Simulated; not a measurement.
Entries from a set of simulations; values are calculated unless marked as measured.

### NaCl (Fm-3m) as a reference phase

It takes space group Fm-3m (No. 225, cubic). Conventional cell: a = 5.602 Å, b = 5.602 Å, c = 5.602 Å, α = 90.00°, β = 90.00°, γ = 90.00°. Nearest to Na lie 6 Cl at 2.80 Å. Cl has 6 Na at 2.80 Å nearest. Farther neighbours and most contacts between anions are not listed.

```yaml
method: plane-wave PAW DFT, PBEsol; relaxation of a reference phase for chemical potentials; PAW set soft_1
program: unnamed code
settings: cutoff 420 eV, 8×8×8 k-mesh, smearing width 0.01 eV, PAW set soft 1
cost: 1 run, 1.2 s in all on 4 threads of Arm Neoverse V1, shared host (the runs of this entry)
formation_energy_from_na_bcc_and_cl_cl2_molecule: -1.854 eV/atom
volume_per_atom_start_and_end: 21.81 and 21.97 Å³
cell_vectors_at_the_end_lengths: 3.961, 3.961, 3.961 Å
```

The cell grew by 0.7 % in volume. The energy per atom is on the program's own zero and has a meaning only in differences between runs alike.

[Logs are printed without paths, hosts, clocks, repeated set-up lines and the standing remarks that a program may print on its own settings, such as how far it seeks lower states.]

[Hosts, paths, dates, database ids (printed as entryN), source tags and the programs' standing remarks are cut or masked in the printed files.]
